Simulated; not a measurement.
# Dielectric function and optical constants of MgTe

Wanted: where MgTe starts to absorb, how strongly, and its refractive index.

Calculated with an electronic-structure code; DFT, LDA, plane-wave PAW, default files, scalar-relativistic, independent-particle optical response without local fields.

### 1. Set-up

The structure is hexagonal, space group P6_3mc (No. 186). The conventional cell has a = 4.520 Å, b = 4.520 Å, c = 7.330 Å, α = 90.00°, β = 90.00°, γ = 120.00°. Nearest to Te lie 4 Mg at 2.74 to 2.82 Å. Nearest to Mg lie 4 Te at 2.74 to 2.82 Å. Farther neighbours and most contacts between anions are not listed.

### 2. Ground state and bands

The self-consistent density comes first; it also tells whether there is a gap, which decides the occupations and the need for a Drude term.

This step: DFT, LDA, plane-wave PAW, default files, scalar-relativistic, ground state.

input.yaml

```yaml
crystal:
  lattice:
    - [4.52, 0.0, 0.0]
    - [-2.26, 3.9144348251, 0.0]
    - [0.0, 0.0, 7.33]
  atoms:
    - { symbol: Te, position: [0.6666666667, 0.3333333333, 0.885] }
    - { symbol: Te, position: [0.3333333333, 0.6666666667, 0.385] }
    - { symbol: Mg, position: [0.6666666667, 0.3333333333, 0.5] }
    - { symbol: Mg, position: [0.3333333333, 0.6666666667, 0.0] }
kpoints:
  mp_grid: { grid: [6, 6, 4] }
  band_path:
    path:
      - [[0.0, 0.0, 0.0], [0.5, 0.0, 0.0], [0.33333333, 0.33333333, 0.0], [0.0, 0.0, 0.0], [0.0, 0.0, 0.5], [0.5, 0.0, 0.5], [0.33333333, 0.33333333, 0.5], [0.0, 0.0, 0.5]]
      - [[0.5, 0.0, 0.5], [0.5, 0.0, 0.0]]
      - [[0.33333333, 0.33333333, 0.0], [0.33333333, 0.33333333, 0.5]]
    npoints: 5
scf:
  occupations: { method: fermi_dirac, width: 0.05 }
  n_extra_bands: 8
hamiltonian:
  xc: lda
  pseudopotentials: { kind: paw }
output:
  forces: true
  stress: true
  populations: true
  write_bands: true
```

Launch:

```sh
$ dft run input.yaml --threads 4 --pin off --max-ram 8192MiB --backend cpu --events-out ev --progress --plain --runs-dir out
```

Numbers of over 12 decimals in the logs are rounded to 6 here.

What it wrote:

```text
scf.n_extra_bands = 8 over 26 filled bands (N_el = 52.0): the run solves 34 bands
Engine: dft, x86_64-unknown-linux-gnu
Pseudopotentials: kind: paw
Pseudopotential: Te, paw, valence charge 16, recommended cutoff 420 eV (normal), Te.paw
Pseudopotential: Mg, paw, valence charge 10, recommended cutoff 420 eV (normal), Mg.paw
Functional definition: SPW92
  exchange = slater_x
  correlation = pw_c
Crystal: 4 atoms, lattice volume = 129.691 Å³
Basis set: ecut = 420 eV, 2539 PW (Γ)
Bands: 34, of which v1, the nominal top of the filled ones, is band 26 counted from 1 (25 counted from 0)
Symmetry: 12 space group operations
Space group: P63mc (ITA 186), of the structure as read, at distance tolerance 5.1e-5 Å
k-points: 21 of 144 (time reversal used)
Non-local potential: Te, projectors of the file, l = 0: 2, l = 1: 2, l = 2: 2, l = 3: 2
Non-local potential: Mg, projectors of the file, l = 0: 3, l = 1: 2, l = 2: 1
PAW form: soft (Blöchl's): semilocal exchange-correlation on the pseudo side does not see the compensation charge
PAW frozen core: Te, regenerated for the run's functional, and the local potential with it (the file was generated under x = pbe(κ = 0.804, μ = 0.219515), c = pbe(β = 0.066725))
PAW frozen core: Mg, regenerated for the run's functional, and the local potential with it (the file was generated under x = pbe(κ = 0.804, μ = 0.219515), c = pbe(β = 0.066725))
PAW one-centre angular grid: Te, 590 points (default); XC on 64 Gauss nodes
PAW one-centre angular grid: Mg, 110 points (default); XC on 64 Gauss nodes
Initial density: superposition of atomic densities (neutral atoms: chi_scale 0, normalization atom), corrected by the library's trained network
Initial wavefunctions: pseudopotential atomic-orbital guess
Functional: x = slater, c = lda
SCF iter   1: F=—  HF=-17460.978357 eV  |F-HF|=—  |Δ(HF+E_count)|=         —  Δρ=5.07e-3  dr2=1.24e-2  ethr=1.77e-3  ⟨swp⟩=7.8  Hψ=3475  notcnv=0  defer=3
preconditioner: auto → Resta (q_TF=auto, 2.343 Å⁻¹)  ε∞=3.0  [insulator: Δε(μ)=2.320 eV  Ē_g=9.226 eV  σ=0.050 eV  W_gap=1.00  n_scr=22 (ndim 8)  ℏωp=13.0 eV  f_vac=0.097  D(μ)=0.00/eV (n_scr^D=0)  ε∞_Penn≈3.0]
SCF iter   2: F=—  HF=-17460.970089 eV  |F-HF|=—  |Δ(HF+E_count)|=   8.27e-3  Δρ=2.15e-3  dr2=2.88e-3  ethr=2.38e-5  ⟨swp⟩=2.0  Hψ=1534  notcnv=0  defer=46
SCF iter   3: F=—  HF=-17460.969600 eV  |F-HF|=—  |Δ(HF+E_count)|=   4.90e-4  Δρ=5.74e-4  dr2=3.19e-4  ethr=5.53e-6  ⟨swp⟩=2.0  Hψ=821  notcnv=0  defer=46
SCF iter   4: F=—  HF=-17460.969630 eV  |F-HF|=—  |Δ(HF+E_count)|=   3.04e-5  Δρ=5.70e-5  dr2=6.14e-6  ethr=6.13e-7  ⟨swp⟩=1.0  Hψ=660  notcnv=0  defer=46
SCF iter   5: F=—  HF=-17460.969646 eV  |F-HF|=—  |Δ(HF+E_count)|=   1.54e-5  Δρ=1.63e-5  dr2=4.06e-7  ethr=1.18e-8  ⟨swp⟩=2.3  Hψ=1045  notcnv=0  defer=46
SCF iter   6: F=-17460.969646 eV  HF=-17460.969646 eV  |F-HF|=3.85e-9  |Δ(HF+E_count)|=   2.78e-7  Δρ=4.07e-6  dr2=4.05e-8  ethr=1.92e-10  ⟨swp⟩=9.9  Hψ=3562  notcnv=0
SCF 1 converged in 6 iterations: F = -17460.969646 eV  dr2 = 4.05e-8
  greatest PAW one-centre occupation: 1.000 electrons in one spin orbital (limit 2), on the Mg atom at site 2 (counted from 0), in its partial waves of l = 1
NSCF: frozen V_eff on 48 k-points
SCF converged after 6 iterations
Free energy (F): -17460.969646 eV
Harris-Foulkes:  -17460.969646 eV  (|F-HF|=3.85e-9)
Internal energy: -17460.969646 eV  (E = F + TS)
E sigma→0 (E₀):  -17460.969646 eV
Fermi energy:    5.733162 eV
--- Per-component energies (eV) ---
  E_band       = -1326.352917
  E_kinetic    = 517.004733
  E_local      = -6555.358702  (includes V_loc(G=0)·N_el)
  E_nonlocal   = -415.307457
  E_hartree    = 3119.143699
  E_xc         = -305.659319
  E_vxc        = -285.163942  (∫ρ·V_xc dr)
  E_paw        = -9564.544397  (= ΣΔE_a)
  E_vpaw       = -825.828547  (= ΣTr[D̂ρ^β])
  E_aug_tail   = -0.000419  (compensation charges beyond the density's cutoff)
  E_ewald      = -4257.906065
  E_core_change = 1.658281  (= ΣΔE_core)
  E_smearing   = -0.000000  (= −TS)
  E_closure    = 0.000000  (closes the sum)
  Σ components = -17460.969646   (vs F -17460.969646, Δ=0.00e0)
--- Forces (eV/Å), atoms counted from 1 ---
  atom   1  Te     0.00000000    -0.00000000    -0.21929094
  atom   2  Te    -0.00000000    -0.00000000    -0.21929094
  atom   3  Mg     0.00000000     0.00000000     0.21929218
  atom   4  Mg     0.00000000    -0.00000000     0.21929218
  max |Σ_I F_I| component: 2.49e-6 eV/Å
--- Stress (GPa, compression-positive) ---
        0.290952      -0.000000       0.000000
       -0.000000       0.290952      -0.000000
       -0.000000      -0.000000      -0.907590
  P = ⅓ Tr σ = -0.1086 GPa (-1.086 kbar)
--- Band table (eV; the first three rows and the last of 21) ---
  k-point 0: bands = [... 22 lower, 3.9117, 4.4135, 4.4135, 4.5637, 6.8809, 7.3222, 9.7096, 9.7096, ... 4 higher]
  k-point 1: bands = [... 22 lower, 3.9787, 3.9787, 4.3328, 4.3328, 7.4848, 7.6099, 9.7404, 9.7404, ... 4 higher]
  k-point 2: bands = [... 22 lower, 4.1489, 4.1489, 4.1489, 4.1489, 7.8493, 7.8493, 9.9628, 9.9628, ... 4 higher]
  k-point 20: bands = [... 22 lower, 2.3746, 2.3746, 3.8684, 3.8684, 8.3156, 8.3156, 9.5562, 9.5562, ... 4 higher]
--- Löwdin populations: 4 sites ---
  site symbol       q [e]
     0     Te     17.1723
     1     Te     17.1723
     2     Mg      8.6845
     3     Mg      8.6845
  spilling = 0.005509 (of n_electrons = 52.000000)
```

The job ended after 9 s (4 threads of Intel Xeon at 2.50GHz (Skylake/Cascade Lake), shared host; peak memory 0.49 GiB).

The column dr2 measures how far the density is from self-consistency, as an energy; F and HF (Harris–Foulkes) agree once it is small.

Numbers from this step:

```
free energy                  : -17460.9696 eV
Fermi energy                 : 5.733 eV
gap by band count            : 2.317 eV
electrons                    : 52
symmetry operations          : 12
pressure                     : -0.1086 GPa
gap on the k-mesh            : 2.317 eV
volume                       : 129.7 Å³
gap on the path              : 2.317 eV
least direct gap on the path : 2.317 eV
```

There is a gap, 2.32 eV on the path, so no carriers' term is needed. The cell is left with a pressure of -0.1 GPa and forces up to 0.22 eV/Å, as it stands unrelaxed at this level.

Electronic bands along the path, in eV, zero at the Fermi level; v1 is the highest filled band, c1 the lowest empty one:

```tsv
point	v4	v3	v2	v1	c1	c2	c3	c4
Γ	-1.82	-1.32	-1.32	-1.17	1.15	1.59	3.98	3.98
0.40 of the way	-2.57	-2.15	-1.47	-1.38	2.31	2.37	3.83	4.10
M	-3.28	-2.59	-2.26	-1.78	1.74	2.53	2.99	4.28
0.60 of the way	-3.38	-2.99	-2.46	-2.39	2.39	3.19	3.84	4.54
K	-3.80	-2.76	-2.70	-2.70	2.17	4.53	4.53	4.78
0.40 of the way	-3.45	-2.76	-2.08	-1.81	3.01	3.33	3.56	3.59
Γ	-1.82	-1.32	-1.32	-1.17	1.15	1.59	3.98	3.98
0.60 of the way	-1.73	-1.73	-1.43	-1.43	1.82	2.03	4.03	4.03
A	-1.58	-1.58	-1.58	-1.58	2.12	2.12	4.23	4.23
0.60 of the way	-2.29	-2.29	-2.04	-2.04	2.29	2.29	3.51	3.51
L	-2.23	-2.23	-2.15	-2.15	1.87	1.87	2.90	2.90
0.40 of the way	-2.73	-2.73	-1.97	-1.97	2.23	2.23	3.25	3.25
H	-3.36	-3.36	-1.86	-1.86	2.58	2.58	3.82	3.82
0.40 of the way	-2.60	-2.60	-2.08	-2.08	2.73	2.73	3.91	3.91
A	-1.58	-1.58	-1.58	-1.58	2.12	2.12	4.23	4.23
jump to L	-2.23	-2.23	-2.15	-2.15	1.87	1.87	2.90	2.90
0.60 of the way	-2.99	-2.53	-2.08	-1.88	1.84	1.92	3.46	4.08
M	-3.28	-2.59	-2.26	-1.78	1.74	2.53	2.99	4.28
jump to K	-3.80	-2.76	-2.70	-2.70	2.17	4.53	4.53	4.78
0.40 of the way	-3.72	-2.89	-2.39	-2.39	2.49	3.60	3.60	4.73
H	-3.36	-3.36	-1.86	-1.86	2.58	2.58	3.82	3.82
```

### 3. Spectrum

The spectrum is a sum over vertical transitions between filled and empty bands at the fixed density, so many empty bands are needed.

This step: DFT, LDA, plane-wave PAW, default files, scalar-relativistic, independent-particle optical response without local fields.

input.yaml, the sections that differ from step 2:

```yaml
kpoints:
  mp_grid: { grid: [6, 6, 4] }
scf:
  occupations: { method: fixed }
output:
  optics:
    e_range: [0, 14]
    de: 0.05
    sigma: 0.1
    nscf_kmesh: { grid: [6, 6, 3] }
    bands: { spectra_wanted_up_to: 14 }
# crystal, hamiltonian: as in step 2
```

What it wrote:

```text
[...]
Crystal: 4 atoms, lattice volume = 129.691 Å³
Basis set: ecut = 420 eV, 2539 PW (Γ)
Bands: 32, of which v1, the nominal top of the filled ones, is band 26 counted from 1 (25 counted from 0)
[... 1 set-up line as in the run before ...]
[...]
k-points: 21 of 144 (time reversal used)
[...]
SCF iter   1: F=—  HF=-17460.978383 eV  |F-HF|=—  |Δ(HF+E_count)|=         —  Δρ=5.06e-3  dr2=1.23e-2  ethr=1.77e-3  ⟨swp⟩=5.0  Hψ=2457  notcnv=0  defer=78
[...]
SCF iter   9: F=-17460.969646 eV  HF=-17460.969646 eV  |F-HF|=0.00e0  |Δ(HF+E_count)|=  3.64e-11  Δρ=3.90e-8  dr2=2.50e-12  ethr=1.00e-12  ⟨swp⟩=10.3  Hψ=3032  notcnv=0
SCF 1 converged in 9 iterations: F = -17460.969646 eV  dr2 = 2.50e-12
[...]
NSCF: frozen V_eff on 14 k-points
[...]
output.optics: what the bands over the 64 summed would add to eps1, eps2 and the energy-loss function is held between a lower and an upper bound (8 Lanczos steps). eps1, eps2 and their loss function (loss_summed_bands) are given on every row as the summed bands alone make them. Along an axis, on a row where the two bounds hold the loss function to about 1 % of the greater of itself and 0.5 % of |1/eps|, its cell (loss_completed) is given, with the completed eps1 and eps2 that it is formed of (a cell that is left empty reads nan in the table and null in the record). The two bounds hold it so along every axis on all 281 rows up to 14.000 eV. [rest of the remark cut]
SCF converged after 9 iterations
Free energy (F): -17460.969646 eV
[...]
Internal energy: -17460.969646 eV  (E = F + TS)
E sigma→0 (E₀):  -17460.969646 eV
Fermi energy:    4.563593 eV
[...]
--- Band table (eV; the first three rows and the last of 21) ---
  k-point 0: bands = [... 22 lower, 3.9116, 4.4135, 4.4135, 4.5636, 6.8808, 7.3221, 9.7095, 9.7095, ... 2 higher]
  k-point 1: bands = [... 22 lower, 3.9786, 3.9786, 4.3327, 4.3327, 7.4848, 7.6098, 9.7404, 9.7404, ... 2 higher]
  k-point 2: bands = [... 22 lower, 4.1488, 4.1488, 4.1488, 4.1488, 7.8492, 7.8492, 9.9628, 9.9628, ... 2 higher]
  k-point 20: bands = [... 22 lower, 2.3745, 2.3745, 3.8684, 3.8684, 8.3156, 8.3156, 9.5561, 9.5561, ... 2 higher]
```

Elapsed: 72 s, on 4 threads; peak memory 1 GiB; 4.4 min of CPU time.

Read-outs, printed or worked out from the files:

| Item | Value |
| --- | --- |
| electronic dielectric constant ε∞, mean over x, y and z (by symmetry where fewer were run) | 6.346 |
| absorption onset, first axis (α over 10⁴ cm⁻¹, or the direct gap if that lies higher) | 2.500 eV |
| main peak of Im epsilon, first axis | 4.442 eV |
| photocurrent from vertical transitions in a film 500 nm thick on a perfect mirror (two passes), AM1.5G, no front reflection, all carriers collected | 6.411 mA/cm² |
| least direct gap on the mesh | 2.317 eV |
| bands summed | 64 |
| spectra valid up to | 21.18 eV |
| program's estimate of the k-sum error in Im epsilon | 0.11 % |
| electrons in the f-sum | 22.07 |

The Im ε has structure finer than the step of the table below, so its rows give means over 0.5 eV, whole bins alone (the curve runs from 0 to 14 eV). Peaks (eV: height): E ∥ x or y 4.45: 21.6; E ∥ z 4.30: 18.5, 5.10: 13.2.

The Im ε by photon energy; means over each step:

```tsv
photon energy (eV)	E ∥ x or y	E ∥ z
1.5	0	0
2.0	2.6e-5	0.00369
2.5	0.279	0.570
3.0	0.937	1.20
3.5	2.87	3.48
4.0	9.46	13.5
4.5	17.9	13.7
5.0	10.3	11.4
5.5	9.94	9.83
6.0	8.34	7.83
6.5	7.06	6.41
7.0	4.72	4.48
7.5	3.36	3.38
8.0	2.58	2.63
8.5	1.81	1.66
9.0	1.35	1.27
9.5	1.05	1.06
10.0	0.804	0.867
10.5	0.630	0.716
11.0	0.483	0.568
11.5	0.417	0.500
12.0	0.407	0.449
12.5	0.455	0.394
13.0	0.467	0.363
13.5	0.384	0.345
```

The Re ε by photon energy:

```tsv
photon energy (eV)	E ∥ x or y	E ∥ z
0.0	6.30	6.44
0.5	6.36	6.50
1.0	6.54	6.70
1.5	6.87	7.07
2.0	7.47	7.76
2.5	8.74	9.04
3.0	9.87	10.2
3.5	13.3	14.5
4.0	14.7	13.3
4.5	3.24	-0.794
5.0	1.25	4.08
5.5	-0.203	-1.46
6.0	-2.25	-1.28
6.5	-2.80	-2.96
7.0	-3.80	-3.58
7.5	-2.91	-2.92
8.0	-2.87	-2.79
8.5	-2.36	-2.33
9.0	-1.85	-1.71
9.5	-1.45	-1.39
10.0	-1.19	-1.09
10.5	-0.901	-0.789
11.0	-0.636	-0.601
11.5	-0.418	-0.476
12.0	-0.144	-0.258
12.5	-0.0623	-0.189
13.0	-0.0529	-0.0505
13.5	-0.00810	0.0532
14.0	0.108	0.141
```

The refractive index n and extinction k by photon energy:

```tsv
photon energy (eV)	n, E ∥ x or y	k, E ∥ x or y	n, E ∥ z	k, E ∥ z
0.0	2.51	0	2.54	0
0.5	2.52	0	2.55	0
1.0	2.56	0	2.59	0
1.5	2.62	0	2.66	0
2.0	2.73	0	2.79	0
2.5	2.96	0.0397	3.01	0.105
3.0	3.14	0.150	3.20	0.187
3.5	3.66	0.329	3.81	0.255
4.0	3.98	1.09	3.99	1.61
4.5	3.48	2.98	2.55	2.70
5.0	2.29	1.99	2.93	2.12
5.5	2.15	2.20	1.99	2.33
6.0	1.80	2.34	1.83	2.15
6.5	1.61	2.32	1.46	2.25
7.0	1.03	2.21	0.977	2.13
7.5	0.853	1.91	0.864	1.91
8.0	0.681	1.83	0.741	1.83
8.5	0.549	1.63	0.500	1.61
9.0	0.471	1.44	0.467	1.39
9.5	0.401	1.27	0.435	1.26
10.0	0.346	1.14	0.410	1.12
10.5	0.319	1.00	0.388	0.969
11.0	0.283	0.846	0.329	0.842
11.5	0.296	0.711	0.325	0.763
12.0	0.371	0.530	0.364	0.625
12.5	0.444	0.510	0.344	0.555
13.0	0.458	0.513	0.408	0.466
13.5	0.432	0.441	0.451	0.388
14.0	0.462	0.325	0.488	0.311
```

The loss function −Im 1/ε at q → 0 by energy loss; read off at these points:

```tsv
energy loss (eV)	E ∥ x or y	E ∥ z
2.0	0	0
2.5	0.00307	0.00766
3.0	0.00959	0.0114
3.5	0.0132	0.00916
4.0	0.0297	0.0375
4.5	0.0471	0.0724
5.0	0.108	0.0727
5.5	0.105	0.105
6.0	0.111	0.124
6.5	0.118	0.127
7.0	0.129	0.138
7.5	0.171	0.170
8.0	0.172	0.179
8.5	0.204	0.200
9.0	0.258	0.281
9.5	0.324	0.350
10.0	0.388	0.452
10.5	0.523	0.633
11.0	0.756	0.829
11.5	1.20	1.05
12.0	2.24	1.66
12.5	2.17	2.10
13.0	2.10	2.58
13.5	2.62	2.80
14.0	2.94	2.71
```

The reflectivity at normal incidence by photon energy; read off at these points:

```tsv
photon energy (eV)	E ∥ x or y (%)	E ∥ z (%)
0.000	18.5	18.9
0.250	18.5	18.9
0.500	18.7	19.1
0.750	18.9	19.3
1.000	19.2	19.6
1.250	19.5	20.0
1.500	20.1	20.6
1.750	20.7	21.3
2.000	21.5	22.3
2.250	22.7	23.8
2.500	24.5	25.2
2.750	25.5	26.1
3.000	26.9	27.5
3.250	29.0	29.8
3.500	32.9	34.3
3.750	36.8	41.0
4.000	38.8	42.0
4.250	44.3	46.9
4.400	49.8	49.9
4.500	51.9	48.7
4.550	51.9	46.6
4.750	48.9	34.2
5.000	38.1	41.2
5.250	42.6	47.4
5.500	41.8	44.5
5.750	44.3	46.5
6.000	46.0	42.0
6.250	45.2	47.7
6.500	47.2	47.6
6.750	52.2	49.9
6.950	54.1	54.1
7.000	54.1	53.7
7.250	53.0	49.2
7.500	51.8	51.6
7.750	51.0	50.2
8.000	55.8	53.5
8.250	54.7	56.6
8.500	56.6	58.6
8.550	56.8	58.5
8.750	55.8	55.9
9.000	55.5	54.2
9.250	55.4	52.5
9.500	55.1	52.2
9.750	54.3	52.0
10.000	55.7	49.5
10.250	54.9	52.4
10.500	53.5	45.9
10.750	54.5	50.7
11.000	52.0	46.8
11.250	48.4	42.4
11.500	45.9	44.4
11.750	42.3	41.3
12.000	31.3	35.3
12.250	28.1	33.6
12.500	24.2	34.9
12.750	21.9	28.8
13.000	23.3	25.8
13.250	23.2	22.5
13.500	23.0	20.0
13.750	20.8	18.1
14.000	17.6	15.5
```

At chosen wavelengths:

```tsv
wavelength (nm)	n xy	k xy	R (%) xy	1/α xy	n z	k z	R (%) z	1/α z
800	2.63	0.000	20.2	over 1 mm	2.67	0.000	20.7	over 1 mm
633	2.72	0.000	21.4	over 1 mm	2.77	0.000	22.1	over 1 mm
532	2.86	0.001	23.2	29 µm	2.95	0.035	24.4	1.2 µm
450	3.04	0.115	25.5	312 nm	3.08	0.157	26.1	228 nm
365	3.52	0.231	31.2	126 nm	3.58	0.228	31.9	127 nm
248	2.28	1.995	38.1	9.9 nm	2.93	2.118	41.2	9.3 nm
193	1.64	2.250	45.5	6.8 nm	1.50	2.227	46.5	6.9 nm
```

Rows near the edge hang on the gap, which this functional as a rule makes too small, and phonon-assisted absorption is left out.

A film 1 µm thick would pass 52 % of daylight and look yellow in transmission (x = 0.461, y = 0.496). A larger true gap would move the edge to shorter wavelengths and change the colour.

At 1064 nm the birefringence n(z) − n(x) is +0.033: the crystal is uniaxial positive at this level.

The f-sum over the summed bands holds 22.1 of the cell's 52 electrons outside the frozen cores, 36 of which lie in bands more than 12 eV below the Fermi level, whose transitions come at higher energies. Up to 14 eV the strength has a mean oscillator energy of 5.6 eV, close to the main peak.

### 4. Results

```
gap on the path                                                                                                                                     : 2.32 eV
least direct gap on the path                                                                                                                        : 2.32 eV
electronic dielectric constant ε∞, mean over x, y and z (by symmetry where fewer were run) (independent particles)                                  : 6.35
absorption onset, first axis (α over 10⁴ cm⁻¹, or the direct gap if that lies higher)                                                               : 2.50 eV
main peak of Im epsilon, first axis                                                                                                                 : 4.44 eV
photocurrent from vertical transitions in a film 500 nm thick on a perfect mirror (two passes), AM1.5G, no front reflection, all carriers collected : 6.41 mA/cm²
```

**Reading.** At this level (LDA, independent particles) MgTe has a mean ε∞ = 6.35 and n = 2.54 at 1550 nm (E ∥ x); absorption sets in near 2.5 eV, and Im ε peaks at 4.4 eV (E ∥ x). The gap on the path is direct, 2.32 eV. The absorption coefficient passes 10⁴ cm⁻¹ at 2.50 eV, inside the visible range. Distinct maxima of Im ε, read by a parabola through the highest points, lie at 4.44 eV (22) and 5.25 eV (11) for E ∥ x or y. The static values by axis are 6.30 (xy), 6.44 (z). The f-sum over the summed bands holds 22.1 of the cell's 52 electrons outside the frozen cores, 36 of which lie in bands more than 12 eV below the Fermi level, whose transitions come at higher energies. Up to 14 eV the strength has a mean oscillator energy of 5.6 eV, close to the main peak. A film 1 µm thick would pass 52 % of daylight and look yellow in transmission (x = 0.461, y = 0.496). A larger true gap would move the edge to shorter wavelengths and change the colour. At 1064 nm the birefringence n(z) − n(x) is +0.033: the crystal is uniaxial positive at this level. Excitons and phonon-assisted transitions are missing, and so are local fields; LDA gaps are as a rule too small, which pulls the onset down and ε∞ up. In the base run ε includes the program's bounded estimate of what the bands above those summed add. Spin-orbit coupling is left out although heavy atoms are present.

[Logs are printed without paths, hosts, clocks, repeated set-up lines and the standing remarks that a program may print on its own settings, such as how far it seeks lower states.]

[Hosts, paths, dates, database ids (printed as entryN), source tags and the programs' standing remarks are cut or masked in the printed files.]
